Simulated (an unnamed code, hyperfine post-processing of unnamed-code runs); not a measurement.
# Hyperfine shifts in LiMnO2 from spin-polarised DFT, part 2 of 2

Aim: the shifts that the unpaired electrons of Mn give to the NMR lines of 7Li and 17O in LiMnO2 at 340 K.

DFT, PBEsol+U, plane-wave PAW, default files, collinear spin, scalar-relativistic.

So far. Step 2 (Saturated spin state): Spin density in the ac plane at fractional y = 0.250, with atoms of Mn and O and Li within 0.2 Å of it. Step 4 (Other levels of theory): Contact fields (T) with all moments parallel; times on 4 threads of Intel Xeon 6975P-C (Granite Rapids), shared host.

### Step 5. From fields to shifts

The shift is δ = B · g μB (S + 1) / (3 k_B (T − Θ)) with g = 2; at 340 K and Θ = 0 K one tesla gives 3951 ppm. The anisotropy is a sum over point dipoles on the Mn ions, scaled alike; on atoms bound to Mn, spin in their own p shell adds an anisotropy that this leaves out.

| site | nucleus | δ_iso (ppm) | with the calculated Θ | reduced anisotropy (ppm) | asymmetry |
| --- | --- | --- | --- | --- | --- |
| Li | 7Li | 599 | 707 | 1740 | 0.89 |
| O(1) | 17O | 15800 | 18600 | -1870 | 0.29 |
| O(2) | 17O | 27100 | 32000 | -4970 | 0.52 |

The reduced anisotropy is δ_zz − δ_iso, with zz the principal value farthest from δ_iso. The Weiss constant adds its own doubt: exchange couplings from semilocal functionals with a U can miss even their sign, and a Θ lower by 100 K would lower every shift by 23 %.

7Li MAS at 11.7 T (193.6 MHz), 20 kHz, 340 K; contact and dipolar shift alone, no orbital or quadrupolar part; the isotropic lines and the strongest sidebands, 30 of 38 lines. Lines of the NMR spectrum (strongest = 100):

| position (ppm) | label | intensity |
| --- | --- | --- |
| -847.5 | Li -14 | 42 |
| -744.2 | Li -13 | 55 |
| -640.9 | Li -12 | 58 |
| -537.6 | Li -11 | 50 |
| -434.3 | Li -10 | 43 |
| -331.0 | Li -9 | 50 |
| -227.7 | Li -8 | 53 |
| -124.4 | Li -7 | 62 |
| -21.1 | Li -6 | 60 |
| 82.2 | Li -5 | 59 |
| 185.5 | Li -4 | 64 |
| 288.8 | Li -3 | 84 |
| 392.1 | Li -2 | 94 |
| 495.4 | Li -1 | 100 |
| 598.7 | Li centre | 98 |
| 702.0 | Li +1 | 87 |
| 805.3 | Li +2 | 65 |
| 908.6 | Li +3 | 62 |
| 1011.9 | Li +4 | 59 |
| 1115.2 | Li +5 | 58 |
| 1218.5 | Li +6 | 55 |
| 1321.8 | Li +7 | 46 |
| 1425.1 | Li +8 | 56 |
| 1528.4 | Li +9 | 49 |
| 1631.7 | Li +10 | 41 |
| 1735.0 | Li +11 | 39 |
| 1838.3 | Li +12 | 47 |
| 1941.6 | Li +13 | 54 |
| 2044.9 | Li +14 | 49 |
| 2148.2 | Li +15 | 36 |

### Step 6. A run that failed

One trial run was spoilt on purpose (mixing far too weak).

input.yaml reads:

```yaml
crystal:
  lattice:
    - [9.88918575, 0.0, 0.0]
    - [0.0, 2.81654925, 0.0]
    - [0.0, 0.0, 5.19752375]
  atoms:
    - { symbol: Mn, position: [0.1320072166, 0.75, 0.8956203583], spin: 4.0 }
    - { symbol: Mn, position: [0.8679927834, 0.25, 0.1043796417], spin: 4.0 }
    - { symbol: Mn, position: [0.3679927834, 0.25, 0.3956203583], spin: 4.0 }
    - { symbol: Mn, position: [0.6320072166, 0.75, 0.6043796417], spin: 4.0 }
    - { symbol: O, position: [0.980362395, 0.75, 0.2463740765] }
    - { symbol: O, position: [0.019637605, 0.25, 0.7536259235] }
    - { symbol: O, position: [0.480362395, 0.75, 0.2536259235] }
    - { symbol: O, position: [0.519637605, 0.25, 0.7463740765] }
    - { symbol: O, position: [0.237752335, 0.25, 0.0493756137] }
    - { symbol: O, position: [0.762247665, 0.75, 0.9506243863] }
    - { symbol: O, position: [0.262247665, 0.75, 0.5493756137] }
    - { symbol: O, position: [0.737752335, 0.25, 0.4506243863] }
    - { symbol: Li, position: [0.8948346547, 0.75, 0.6013643778] }
    - { symbol: Li, position: [0.1051653453, 0.25, 0.3986356222] }
    - { symbol: Li, position: [0.3948346547, 0.75, 0.8986356222] }
    - { symbol: Li, position: [0.6051653453, 0.25, 0.1013643778] }
magnetization:
  spin_polarized: true
kpoints:
  mp_grid: { grid: [2, 7, 4] }
scf:
  lower_state_search: "off"
  occupations: { method: fermi_dirac, width: 0.02 }
  mixing: { algorithm: anderson, beta: 0.001, ndim: 1 }
  max_iter: 50
hamiltonian:
  xc: pbesol
  hubbard: [{ species: Mn, l: d, u_eff: 3.9 }]
output:
  efg:
    contact_densities: true
    quadrupole_moments_barn: { Mn: 0.33, O: -0.02558, Li: -0.0401 }
  forces: true
```

Launch:

```console
> dft run input.yaml --threads 4 --pin off --max-ram 8192MiB --backend cpu --events-out ev --progress --plain --runs-dir out
```

Numbers of over 12 decimals in the logs are rounded to 6 here.

Output:

```text
Mn: projections on atomic orbitals take those of the free atom [Ne] 3s2 3p6 3d5 4s2, of charge +0.00 (hamiltonian.pseudopotentials.projection_atoms); the dataset's partial waves leave at most 9.0e-7 of an orbital's norm unspanned inside its sphere
O: projections on atomic orbitals take those of the free atom [He] 2s2 2p4, of charge +0.00 (hamiltonian.pseudopotentials.projection_atoms); the dataset's partial waves leave at most 1.9e-8 of an orbital's norm unspanned inside its sphere
Li: projections on atomic orbitals take those of the free atom 1s2 2s1, of charge +0.00 (hamiltonian.pseudopotentials.projection_atoms); the dataset's partial waves leave at most 8.9e-11 of an orbital's norm unspanned inside its sphere
Engine: dft, x86_64-unknown-linux-gnu
Pseudopotentials: kind: paw
Pseudopotential: Mn, paw, valence charge 15, recommended cutoff 420 eV (normal), Mn.paw
Pseudopotential: O, paw, valence charge 6, recommended cutoff 420 eV (normal), O.paw
Pseudopotential: Li, paw, valence charge 3, recommended cutoff 420 eV (normal), Li.paw
Functional definition: PBEsol
  exchange = pbesol_x
[...]
SCF iter  47: F=—  HF=-20781.293554 eV  |F-HF|=—  |Δ(HF+E_count)|=   4.04e-2  Δρ=1.18e-1 (↑1.18e-1 ↓7.21e-2)  dr2=4.52e1  dr2_m=1.36e0  M=16.000 μB ∫|m|=16.713 μB  β_m=0.00  ethr=3.10e-3  ⟨swp⟩=1.0  Hψ=3568  notcnv=0  defer=104
SCF iter  48: F=—  HF=-20781.253365 eV  |F-HF|=—  |Δ(HF+E_count)|=   4.02e-2  Δρ=1.17e-1 (↑1.17e-1 ↓7.18e-2)  dr2=4.49e1  dr2_m=1.36e0  M=16.000 μB ∫|m|=16.717 μB  β_m=0.00  ethr=3.10e-3  ⟨swp⟩=1.0  Hψ=7792  notcnv=0
SCF iter  49: F=—  HF=-20781.213507 eV  |F-HF|=—  |Δ(HF+E_count)|=   3.99e-2  Δρ=1.17e-1 (↑1.17e-1 ↓7.15e-2)  dr2=4.46e1  dr2_m=1.35e0  M=16.000 μB ∫|m|=16.720 μB  β_m=0.00  ethr=3.10e-3  ⟨swp⟩=1.0  Hψ=7792  notcnv=0
SCF iter  50: F=—  HF=-20781.173927 eV  |F-HF|=—  |Δ(HF+E_count)|=   3.96e-2  Δρ=1.17e-1 (↑1.17e-1 ↓7.12e-2)  dr2=4.43e1  dr2_m=1.34e0  M=16.000 μB ∫|m|=16.724 μB  β_m=0.00  ethr=3.10e-3  ⟨swp⟩=1.0  Hψ=7792  notcnv=0
Occupation matrices written to <dir>
Error: did not converge after 50 iterations: dr2 = 4.43e1 (threshold 1.00e-7), under the density mixer `anderson`; raise `scf.max_iter`, which need not help a stalled SCF, or adjust the mixing (`scf.mixing`) or, under a smearing, its width (`scf.occupations.width`, in either direction: another width is another result); this SCF holds its density and magnetisation to the symmetry operations that it keeps, and cannot e [...]
```

The job ended after 14 s (4 threads of Intel Xeon 6975P-C (Granite Rapids), shared host; peak memory 0.97 GiB).

It did not converge. It gives no fields.

### Step 7. What came out

```yaml
spin_of_mn: 2.00
weiss_constant_mean_field_rough_not_used: 52 K
7li_contact_shift_at_340_k_theta_0_k: 599 ppm
17o_contact_shift_at_340_k_theta_0_k: 15800, 27100 ppm
```

In words: At 340 K the Mn moments shift 7Li on Li by 599 ppm, 17O on O(1) by 15800 ppm and 17O on O(2) by 27100 ppm, scaled with a pure Curie law. No measured Weiss constant is at hand, and the one from single flips is too rough to scale with, so the shifts are given for a pure Curie law; each 30 K of Θ would move them by about 9 %. The calculated Θ of 52 K would multiply them by 1.18. Over the levels shown that keep the moment, the field at Li runs from 0.146 T (LDA +U Mn 3.9 eV) to 0.175 T (PBEsol +U Mn 2.5 eV). 1 further run of this session (trial settings, or flips that did not finish) is not shown. All this holds only well above the ordering temperature and the strongest exchange, neither of which is computed. The orbital (chemical) shift and the pseudocontact shift from g anisotropy are not included. For anions bound to the magnetic ion the point-dipole anisotropy lacks the spin in their own p orbitals, and their lines are broad and relax fast. The dipole sum is for a spherical crystallite; bulk susceptibility, which broadens real lines, and quadrupolar couplings are left out.

[Logs are printed without paths, hosts, clocks, repeated set-up lines and the standing remarks that a program may print on its own settings, such as how far it seeks lower states.]

[Hosts, paths, dates, database ids (printed as entryN), source tags and the programs' standing remarks are cut or masked in the printed files.]
